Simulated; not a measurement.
All by the program, PBE, independent particles, with spin-orbit coupling, without spin polarisation; meshes and broadenings differ.

Task: Order these by least direct gap, lowest first.
A. BaTiO3 (Pm-3m), 12.9 Å³ an atom
B. BaZrO3 (Pm-3m), 14.7 Å³ an atom
C. BaZnPF (P4/nmm), 20.4 Å³ an atom
D. BaTe (Fm-3m), 39.7 Å³ an atom

Result: C (0.41 eV), D (1.48 eV), A (1.86 eV), B (3.37 eV).

For reference: BaTiO3, least direct gap 1.86 eV, ε∞ = 6.84 along the first axis, strongest peak along the first axis at 4.24 eV; BaZrO3, least direct gap 3.37 eV, ε∞ = 4.98 along the first axis, strongest peak along the first axis at 6.29 eV; BaTe, least direct gap 1.48 eV, ε∞ = 7.08 along the first axis, strongest peak along the first axis at 5.19 eV; BaZnPF, least direct gap 0.41 eV, ε∞ = 8.85 along the first axis, strongest peak along the first axis at 3.27 eV.

Measured cost of this study's runs, whether or not they are used above (cutoff 420 eV), on shared hosts:

| run | level | formula | atoms | k-mesh | dense mesh | hardware | wall time |
| --- | --- | --- | --- | --- | --- | --- | --- |
| SCF and bands | PBE | BaTiO3 | 5 | 6×6×6 | – | 4 threads of Intel Xeon Platinum 8259CL at 2.50GHz (Skylake/Cascade Lake) | 7.3 s |
| SCF and optical response | PBE, spin-orbit | BaTiO3 | 5 | 6×6×6 | 6×6×6 | 4 threads of Intel Xeon Platinum 8259CL at 2.50GHz (Skylake/Cascade Lake) | 86 s |
| SCF and bands | PBE | BaZrO3 | 5 | 5×5×5 | – | 4 threads of AMD EPYC 9R45 (Zen 5) | 6.5 s |
| SCF and optical response | PBE, spin-orbit | BaZrO3 | 5 | 5×5×5 | 6×6×6 | 4 threads of AMD EPYC 9R45 (Zen 5) | 43 s |
| SCF and bands | PBE | BaTe | 2 | 6×6×6 | – | 4 threads of Intel Xeon 6975P-C (Granite Rapids) | 2 s |
| SCF and optical response | PBE, spin-orbit | BaTe | 2 | 6×6×6 | 8×8×8 | 4 threads of Intel Xeon 6975P-C (Granite Rapids) | 48 s |
| SCF and bands | PBE | BaZnPF | 8 | 6×6×3 | – | 4 threads of AMD EPYC 9R14 (Zen 4) | 10 s |
| SCF and optical response | PBE, spin-orbit | BaZnPF | 8 | 6×6×3 | 6×6×4 | 4 threads of AMD EPYC 9R14 (Zen 4) | 11 min |
